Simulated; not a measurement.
# Levels of theory for the phonons of LiBe (Pm-3m), part 2 of 4

Which level is worth its cost for the vibrations of LiBe (Pm-3m)?

DFT PBEsol, scalar-relativistic, plane waves, PAW (the session's first sound run).

So far. Step 3 (Relaxing to small forces for the phonons): The forces vanish by symmetry and the pressure is 0.000 GPa, within the tolerances set. The cell now holds 11.00 Å³/atom.

## (4) Phonons at this level, cutoff 420 eV, task phonons by linear response

Phonons at the base level, against which the other rungs are read.

The input, input.yaml:

```yaml
crystal:
  lattice:
    - [2.8019877479, 0.0, 0.0]
    - [0.0, 2.8019877479, 0.0]
    - [0.0, 0.0, 2.8019877479]
  atoms:
    - { symbol: Li, position: [0.0, 0.0, 0.0] }
    - { symbol: Be, position: [0.5, 0.5, 0.5] }
kpoints:
  mp_grid: { grid: [16, 16, 16] }
hamiltonian:
  xc: pbesol
scf:
  occupations: { method: methfessel_paxton, width: 0.2 }
output:
  eigenvalues: true
phonons:
  method: dfpt
  qmesh: [2, 2, 2]
  temperatures: { t_max: 1000, t_step: 50 }
  qpath:
    path:
      - [[0.0, 0.0, 0.0], [0.0, 0.5, 0.0], [0.5, 0.5, 0.0], [0.0, 0.0, 0.0], [0.5, 0.5, 0.5], [0.0, 0.5, 0.0]]
      - [[0.5, 0.5, 0.5], [0.5, 0.5, 0.0]]
    npoints: 10
```

Launch:

```sh
$ dft run input.yaml --threads 4 --pin off --max-ram 7168MiB --backend cpu --events-out ev --progress --plain --runs-dir out
```

Numbers of over 12 decimals in the logs are rounded to 6 here.

The program printed:

```text
[...]
Crystal: 2 atoms, lattice volume = 21.999 Å³
Basis set: ecut = 420 eV, 437 PW (Γ), exchange–correlation on 40×40×40 points (8 copies of the dense FFT grid, shifted against one another)
Bands: 7, of which v1, the nominal top of the filled ones, is band 3 counted from 1 (2 counted from 0)
Symmetry: 48 space group operations
k-points: 165 of 4096
[...]
SCF iter   1: F=—  HF=-292.611616 eV  |F-HF|=—  |Δ(HF+E_count)|=         —  Δρ=1.85e-3  dr2=5.80e-4  ethr=1.77e-3  ⟨swp⟩=5.0  Hψ=9179  notcnv=0
[...]
SCF iter   6: F=-292.610898 eV  HF=-292.610898 eV  |F-HF|=1.14e-13  |Δ(HF+E_count)|=  1.19e-11  S|Δr|=    0.00e0  Δρ=4.19e-8  dr2=3.64e-13  ethr=1.00e-12  ⟨swp⟩=4.5  Hψ=3296  notcnv=0
the search or the solves at the SCF's close seem to have found levels that the self-consistency loop had missed (the run counts 1). By its estimate they hold under 1e-12 electrons; where the run keeps them, the occupations were computed again with them
SCF 1 converged in 6 iterations: F = -292.610898 eV  dr2 = 3.64e-13
[...]
phonons: the bands overlap, so this run is a metal and interpolates without the dipole-dipole term. If the crystal is really an insulator or semiconductor, its LO-TO splitting is missing
NSCF: frozen V_eff on 165 k-points
[...]
DFPT response loops at q = (0, 0, 0) (fractional): preconditioner auto → Kerker (q_TF=auto, 2.131 Å⁻¹) (partly filled bands, converged f_vac=0.000); β = 1.00, the filter's whole step (`scf.mixing.beta` (0.50) is not read by the response loops under this deck's `scf.mixing.preconditioner`; to damp them name `kerker` or `kerker_dos`, under which they read `scf.mixing.beta`, and type it under 1.00, their step now; both keys bind the ground state too); Broyden in place of MSR1
[...]
SCF converged after 6 iterations
[...]
Free energy (F): -292.610898 eV
[...]
Internal energy: -292.613211 eV  (E = F + TS)
E sigma→0 (E₀):  -292.611476 eV
Entropy (-TS):   0.002313 eV (1.156 meV/atom)
Fermi energy:    3.699507 eV
[...]
--- Band table (eV; the first three rows and the last of 165) ---
[...]
--- Phonons (Γ-DFPT): 2 representative perturbations + reference (Σ response iterations 6) ---
  ASR residual: 9.307e-5 → 0.000e0 eV/Å²; symmetrization residual: 5.007e-7 eV/Å²
  ASR residual per site (eV/Å²): 9.67e-6 9.31e-5
  Γ frequencies (cm⁻¹): 0.00 0.00 0.00 560.25 560.25 560.25
--- Phonons (arbitrary-q DFPT): 4 irreducible q on the 2×2×2 mesh ---
  q = [0.0000, 0.0000, 0.0000] (star 1, of the zone-centre solve; hermiticity 2.21e-7, symmetrization 6.28e-14): -0.00 0.00 0.00 560.25 560.25 560.25
  q = [0.0000, 0.0000, -0.5000] (star 3, 4 solved perturbations in 2268 linear systems a pass and spin channel, the states on 729 of 4096 k-point pairs; hermiticity 2.54e-9, symmetrization 1.31e-9): 159.35 394.53 394.53 431.64 431.64 447.14
[...]
q = [-0.5000, -0.5000, -0.5000] (star 1, 2 solved perturbations on 405 of 4096 k-point pairs; hermiticity 6.61e-12, symmetrization 3.31e-12): 285.54 285.54 285.54 503.32 503.32 503.32
  sum rule: each row above includes the acoustic sum rule's correction from the zone centre's row sums; it moved no ω² by more than (1.68 cm⁻¹)²
  mesh force constants: q→R imaginary residual 2.17e-17; ASR residual 9.307e-5 → 0.000e0 eV/Å²; symmetrization residual 4.441e-15 eV/Å²
  interpolated dispersion: 62 rows × 6 modes
  density of states and harmonic sums: on the 22×22×22 q-mesh, interpolated from the force constants of a 2×2×2 supercell (no non-analytic term)
  largest difference from the sums on the solved wave vectors: F 1.64e-1 eV, S 2.46e-4 and C_V 8.27e-5 eV/K
  zero-point energy: 0.133898 eV/cell   skipped modes (ω ≤ 0): 75, of them read as no rigid motion or as one in doubt: 72 (1.674e-1 modes/cell left out, lowest -91.48 cm⁻¹)   left out of the sums: 2.79e-2 of the cell's modes: C_V's classical limit lies that fraction below 3 k_B per atom; for a crystal, a wire or a layer, F and S can be off by more, and a phonons.interpolated_qmesh denser along its periods is the remedy for the sampling
```

It took 11 s on 4 threads of Arm Neoverse V2, shared host; peak memory 0.52 GiB.

The column dr2 measures how far the density is from self-consistency, as an energy; F and HF (Harris–Foulkes) agree once it is small.

Numbers from this step:

| Item | Value |
| --- | --- |
| sum-rule residual before enforcement | 9.31e-5 eV/Å² |
| lowest frequency on the path | -91.48 cm⁻¹ |
| point group | m-3m |
| highest frequency on the path or at a solved wavevector | 560.3 cm⁻¹ |
| highest optical mode at the zone centre (no LO-TO term) | 560.2 cm⁻¹ |
| lowest optical zone-centre mode | 560.2 cm⁻¹ |
| lowest mode on the q mesh (acoustic modes at Γ apart) | -91.48 cm⁻¹ |

Patterns of degenerate modes are one choice out of their space. The modes at Γ (shares of kinetic energy by element, %):

```csv
mode,frequency (cm⁻¹),symmetry,Li %,Be %
1,0.0,acoustic,44,56
2,0.0,acoustic,44,56
3,0.0,acoustic,44,56
4,560.2,T1u,56,44
5,560.2,T1u,56,44
6,560.2,T1u,56,44
```

Displacements in mode 6 (560.2 cm⁻¹), the largest set to 1:
```
Li1  1.00  0.00  0.00
Be2 -0.77  0.00  0.00
```

Interpolated from a 2×2×2 q mesh, rough between the solved points. The phonon branches at the labelled points (cm⁻¹):

```
    point  branch 1  branch 2  branch 3  branch 4  branch 5  branch 6
        Γ         0         0         0       560       560       560
  halfway       111       229       229       507       525       525
        X       159       394       394       432       432       447
  halfway        56       238       414       420       496       515
        M       -92       -92       409       433       544       544
  halfway       -64       301       304       447       498       544
        Γ         0         0         0       560       560       560
  halfway       212       212       311       463       516       516
        R       286       286       286       503       503       503
  halfway       123       265       348       457       500       528
        X       159       394       394       432       432       447
jump to R       286       286       286       503       503       503
  halfway       179       179       367       458       528       528
        M       -92       -92       409       433       544       544
```

The phonon branches as a text plot (rows in cm⁻¹):

```
    547 |***          *****************                       ***
    520 |   **      **   *    *     *  *******  *******    ***
    492 |    **   **      *  * *         ********** ** *  **
    465 |     *  **       *** *      ** *          ** ***   **
    438 |      ****  *****   *         *             *****    * *
    411 |         ********                                    ***
    384 |      ***        *                           ****
    357 |                  **                       ** *    **
    329 |         *                    *           *       *
    302 |     *              *       ** *       ***   *   *
    275 |    *     *       ** *          *********  **    *
    248 |                     *          ****    ***       *
    221 |   *             *    *        *         *         *
    194 |           *          *    *
    167 |      ***                     *           *     *   *
    139 |  * **      *   *      *    **                 *
    112 |   *     *                *                * **
     85 | *        *             *  *                *        *
     58 |***          *          * *
     31 |*
      4 |                         *
    -24 |           *           **                             *
    -51 |               *    ***
    -78 |            ********                                   *
         Γ      X      M          Γ            R        X|R     M
```

Acoustic zeros apart, the lowest mode solved is imaginary, 91.5i cm⁻¹, so the energy falls along it.

## (5) Relaxation at the next level, cutoff 420 eV, level LDA, PAW

LDA is the simplest rung. It overbinds, so a smaller cell is to be expected. The cell is relaxed at this level first, starting from the base cell; the level goes from PBEsol, PAW to LDA, PAW.

This step: DFT LDA, scalar-relativistic, plane waves, PAW.

input.yaml, the sections that differ from step 4:

```yaml
hamiltonian:
  xc: lda
output:
  forces: true
  stress: true
  eigenvalues: true
relax:
  adjacent_minimum: "off"
  f_tol: 0.001
  max_steps: 60
  cell: { stress_tol: 0.01 }
# crystal, kpoints, scf: as in step 4
# phonons: removed
```

The program printed:

```text
[...]
Crystal: 2 atoms, lattice volume = 21.999 Å³
Basis set: ecut = 420 eV, 437 PW (Γ)
Bands: 7, of which v1, the nominal top of the filled ones, is band 3 counted from 1 (2 counted from 0)
Symmetry: 48 space group operations
[...]
k-points: 165 of 4096
[...]
0.000000       0.000000      -0.002036
  P = ⅓ Tr σ = -0.0020 GPa (-0.020 kbar)
--- Band table (eV; the first three rows and the last of 165) ---
[...]
--- Relaxed structure (4 steps of the walk, 4 accepted, 1 SCFs on fresh bases) ---
[...]
cell:  # Å, volume = 20.9502 Å³
    - [2.756743, 0, 0]
    - [0, 2.756743, 0]
    - [0, 0, 2.756743]
  atoms:
    - { symbol: Li, position: [0, 0, 0] }
    - { symbol: Be, position: [0.5, 0.5, 0.5] }
[key lines of the parts left out:]
SCF converged after 4 iterations
Free energy (F): -289.172689 eV
Fermi energy:    3.821066 eV
```

Elapsed: 2.6 s, on 4 threads; peak memory 0.31 GiB.

The steps of the relaxation:

```
step  energy less that of the first step (eV)  largest force component (eV/Å)  pressure (GPa)  volume (Å³)
   1                                   0.0000                          0.0000           -2.44        22.00
   2                                  -0.0076                          0.0000           -0.76        21.25
   3                                  -0.0084                          0.0000            0.05        20.93
   4                                  -0.0084                          0.0000            0.00        20.95
  5*                                  -0.0083                          0.0000            0.00        20.95
```

Relaxation steps marked * repeat the geometry before them on a plane-wave basis chosen anew for their cell, so energy and pressure can jump there.

The run keeps the 48 symmetry operations that it works with, so distortions that break them were not tested.

| conventional cell, symmetrised | before | after | change |
| --- | --- | --- | --- |
| a (Å) | 2.802 | 2.757 | -1.6 % |
| b (Å) | 2.802 | 2.757 | -1.6 % |
| c (Å) | 2.802 | 2.757 | -1.6 % |
| volume (Å³/atom) | 11.00 | 10.48 | -4.8 % |

Final coordinates:

```xyz
2
Lattice="2.7567 0.0000 0.0000 0.0000 2.7567 0.0000 0.0000 0.0000 2.7567" Properties=species:S:1:pos:R:3 pbc="T T T"
Li    0.0000    0.0000    0.0000
Be    1.3784    1.3784    1.3784
```

Numbers from this step:

```
pressure        : -0.002036 GPa
volume per atom : 10.48 Å³
```

The volume is 10.48 Å³/atom, -4.8 % against the base level.

The cell shrank by 4.8 % in volume.

## (6) Phonons at this level, cutoff 420 eV, task phonons by linear response (run 2)

Phonons at this level's own cell.

The input, input.yaml:

```yaml
crystal:
  lattice:
    - [2.7567433738, 0.0, 0.0]
    - [0.0, 2.7567433738, 0.0]
    - [0.0, 0.0, 2.7567433738]
  atoms:
    - { symbol: Li, position: [0.0, 0.0, 0.0] }
    - { symbol: Be, position: [0.5, 0.5, 0.5] }
kpoints:
  mp_grid: { grid: [16, 16, 16] }
hamiltonian:
  xc: lda
scf:
  occupations: { method: methfessel_paxton, width: 0.2 }
output:
  eigenvalues: true
phonons:
  method: dfpt
  qmesh: [2, 2, 2]
  temperatures: { t_max: 1000, t_step: 50 }
  qpath:
    path:
      - [[0.0, 0.0, 0.0], [0.0, 0.5, 0.0], [0.5, 0.5, 0.0], [0.0, 0.0, 0.0], [0.5, 0.5, 0.5], [0.0, 0.5, 0.0]]
      - [[0.5, 0.5, 0.5], [0.5, 0.5, 0.0]]
    npoints: 10
```

The program printed:

```text
[...]
Crystal: 2 atoms, lattice volume = 20.950 Å³
Basis set: ecut = 420 eV, 437 PW (Γ), exchange–correlation on 40×40×40 points (8 copies of the dense FFT grid, shifted against one another)
Bands: 7, of which v1, the nominal top of the filled ones, is band 3 counted from 1 (2 counted from 0)
Symmetry: 48 space group operations
k-points: 165 of 4096
[...]
Entropy (-TS):   0.002058 eV (1.029 meV/atom)
Fermi energy:    3.821066 eV
[...]
--- Band table (eV; the first three rows and the last of 165) ---
[...]
ASR residual: 1.769e-5 → 0.000e0 eV/Å²; symmetrization residual: 5.077e-7 eV/Å²
  ASR residual per site (eV/Å²): 1.77e-5 5.42e-6
  Γ frequencies (cm⁻¹): 0.00 0.00 0.00 579.36 579.36 579.36
--- Phonons (arbitrary-q DFPT): 4 irreducible q on the 2×2×2 mesh ---
[...]
interpolated dispersion: 62 rows × 6 modes
[...]
[key lines of the parts left out:]
SCF converged after 6 iterations
Free energy (F): -289.172690 eV
```

Elapsed: 10 s, on 4 threads; peak memory 0.49 GiB.

Patterns of degenerate modes are one choice out of their space. The modes at Γ (shares of kinetic energy by element, %):

```csv
mode,frequency (cm⁻¹),symmetry,Li %,Be %
1,0.0,acoustic,44,56
2,0.0,acoustic,44,56
3,0.0,acoustic,44,56
4,579.4,T1u,56,44
5,579.4,T1u,56,44
6,579.4,T1u,56,44
```

The highest optical mode at the zone centre (no LO-TO term) is 579.4 cm⁻¹, +19.1 cm⁻¹ against the base run, at a volume -4.8 % from the base. Acoustic zeros apart, the lowest mode solved is imaginary, 78.0i cm⁻¹, so the energy falls along it.

## (7) Relaxation at the next level, cutoff 420 eV, level PBE, PAW

PBE is the common GGA; it tends to give cells a little large. The cell is relaxed at this level first, starting from the base cell; the level goes from PBEsol, PAW to PBE, PAW.

This step: DFT PBE, scalar-relativistic, plane waves, PAW.

input.yaml, the sections that differ from step 6:

```yaml
crystal:
  lattice:
    - [2.8019877479, 0.0, 0.0]
    - [0.0, 2.8019877479, 0.0]
    - [0.0, 0.0, 2.8019877479]
  atoms:
    - { symbol: Li, position: [0.0, 0.0, 0.0] }
    - { symbol: Be, position: [0.5, 0.5, 0.5] }
hamiltonian:
  xc: pbe
output:
  forces: true
  stress: true
  eigenvalues: true
relax:
  adjacent_minimum: "off"
  f_tol: 0.001
  max_steps: 60
  cell: { stress_tol: 0.01 }
# kpoints, scf: as in step 6
# phonons: removed
```

The program printed:

```text
[...]
Crystal: 2 atoms, lattice volume = 21.999 Å³
Basis set: ecut = 420 eV, 437 PW (Γ), exchange–correlation on 40×40×40 points (8 copies of the dense FFT grid, shifted against one another)
Bands: 7, of which v1, the nominal top of the filled ones, is band 3 counted from 1 (2 counted from 0)
Symmetry: 48 space group operations
[...]
k-points: 165 of 4096
[...]
-0.000000      -0.000000       0.004632
  P = ⅓ Tr σ = 0.0046 GPa (0.046 kbar)
--- Band table (eV; the first three rows and the last of 165) ---
[...]
--- Relaxed structure (3 steps of the walk, 3 accepted, 1 SCFs on fresh bases) ---
[...]
cell:  # Å, volume = 22.2924 Å³
    - [2.814398, 0, 0]
    - [0, 2.814398, 0]
    - [0, 0, 2.814398]
  atoms:
    - { symbol: Li, position: [0, 0, 0] }
    - { symbol: Be, position: [0.500000, 0.500000, 0.500000] }
[key lines of the parts left out:]
SCF converged after 5 iterations
Free energy (F): -296.725923 eV
Fermi energy:    3.650200 eV
```

Elapsed: 1.7 s, on 4 threads; peak memory 0.31 GiB.

Relaxation path:

```
step  energy less that of the first step (eV)  largest force component (eV/Å)  pressure (GPa)  volume (Å³)
   1                                   0.0000                          0.0000            0.67        22.00
   2                                  -0.0005                          0.0000            0.19        22.21
   3                                  -0.0006                          0.0000            0.00        22.29
  4*                                  -0.0006                          0.0000            0.00        22.29
```

Relaxation steps marked * repeat the geometry before them on a plane-wave basis chosen anew for their cell, so energy and pressure can jump there.

The run keeps the 48 symmetry operations that it works with, so distortions that break them were not tested.

```csv
"conventional cell, symmetrised",before,after,change
a (Å),2.802,2.814,+0.4 %
b (Å),2.802,2.814,+0.4 %
c (Å),2.802,2.814,+0.4 %
volume (Å³/atom),11.00,11.15,+1.3 %
```

Final coordinates:

```
Li Be
1.0
     2.81440    0.00000    0.00000
     0.00000    2.81440    0.00000
     0.00000    0.00000    2.81440
Li Be
1 1
Direct
  0.00000 0.00000 0.00000
  0.50000 0.50000 0.50000
```

The volume is 11.15 Å³/atom, +1.3 % against the base level.

The cell grew by 1.3 % in volume.

## (8) Phonons at this level, cutoff 420 eV, task phonons by linear response (run 3)

Phonons at this level's own cell.

The input, input.yaml:

```yaml
crystal:
  lattice:
    - [2.8143984678, 0.0, 0.0]
    - [0.0, 2.8143984678, 0.0]
    - [0.0, 0.0, 2.8143984678]
  atoms:
    - { symbol: Li, position: [0.0, 0.0, 0.0] }
    - { symbol: Be, position: [0.5, 0.5, 0.5] }
kpoints:
  mp_grid: { grid: [16, 16, 16] }
hamiltonian:
  xc: pbe
scf:
  occupations: { method: methfessel_paxton, width: 0.2 }
output:
  eigenvalues: true
phonons:
  method: dfpt
  qmesh: [2, 2, 2]
  temperatures: { t_max: 1000, t_step: 50 }
  qpath:
    path:
      - [[0.0, 0.0, 0.0], [0.0, 0.5, 0.0], [0.5, 0.5, 0.0], [0.0, 0.0, 0.0], [0.5, 0.5, 0.5], [0.0, 0.5, 0.0]]
      - [[0.5, 0.5, 0.5], [0.5, 0.5, 0.0]]
    npoints: 10
```

The program printed:

```text
[...]
Crystal: 2 atoms, lattice volume = 22.292 Å³
Basis set: ecut = 420 eV, 461 PW (Γ), exchange–correlation on 40×40×40 points (8 copies of the dense FFT grid, shifted against one another)
Bands: 7, of which v1, the nominal top of the filled ones, is band 3 counted from 1 (2 counted from 0)
Symmetry: 48 space group operations
k-points: 165 of 4096
[...]
Entropy (-TS):   0.002363 eV (1.181 meV/atom)
Fermi energy:    3.650200 eV
[...]
--- Band table (eV; the first three rows and the last of 165) ---
[...]
ASR residual: 1.076e-4 → 0.000e0 eV/Å²; symmetrization residual: 5.642e-7 eV/Å²
  ASR residual per site (eV/Å²): 1.53e-5 1.08e-4
  Γ frequencies (cm⁻¹): 0.00 0.00 0.00 551.36 551.36 551.36
--- Phonons (arbitrary-q DFPT): 4 irreducible q on the 2×2×2 mesh ---
[...]
interpolated dispersion: 62 rows × 6 modes
[...]
[key lines of the parts left out:]
SCF converged after 6 iterations
Free energy (F): -296.725923 eV
```

It took 11 s on 4 threads; peak memory 0.52 GiB.

Patterns of degenerate modes are one choice out of their space. The modes at Γ (shares of kinetic energy by element, %):

```csv
mode,frequency (cm⁻¹),symmetry,Li %,Be %
1,0.0,acoustic,44,56
2,0.0,acoustic,44,56
3,0.0,acoustic,44,56
4,551.4,T1u,56,44
5,551.4,T1u,56,44
6,551.4,T1u,56,44
```

The highest optical mode at the zone centre (no LO-TO term) is 551.4 cm⁻¹, -8.9 cm⁻¹ against the base run, at a volume +1.3 % from the base. Acoustic zeros apart, the lowest mode solved is imaginary, 103.9i cm⁻¹, so the energy falls along it.

(Continued in part 3 of 4.)

[Logs are printed without paths, hosts, clocks, repeated set-up lines and the standing remarks that a program may print on its own settings, such as how far it seeks lower states.]

[Hosts, paths, dates, database ids (printed as entryN), source tags and the programs' standing remarks are cut or masked in the printed files.]
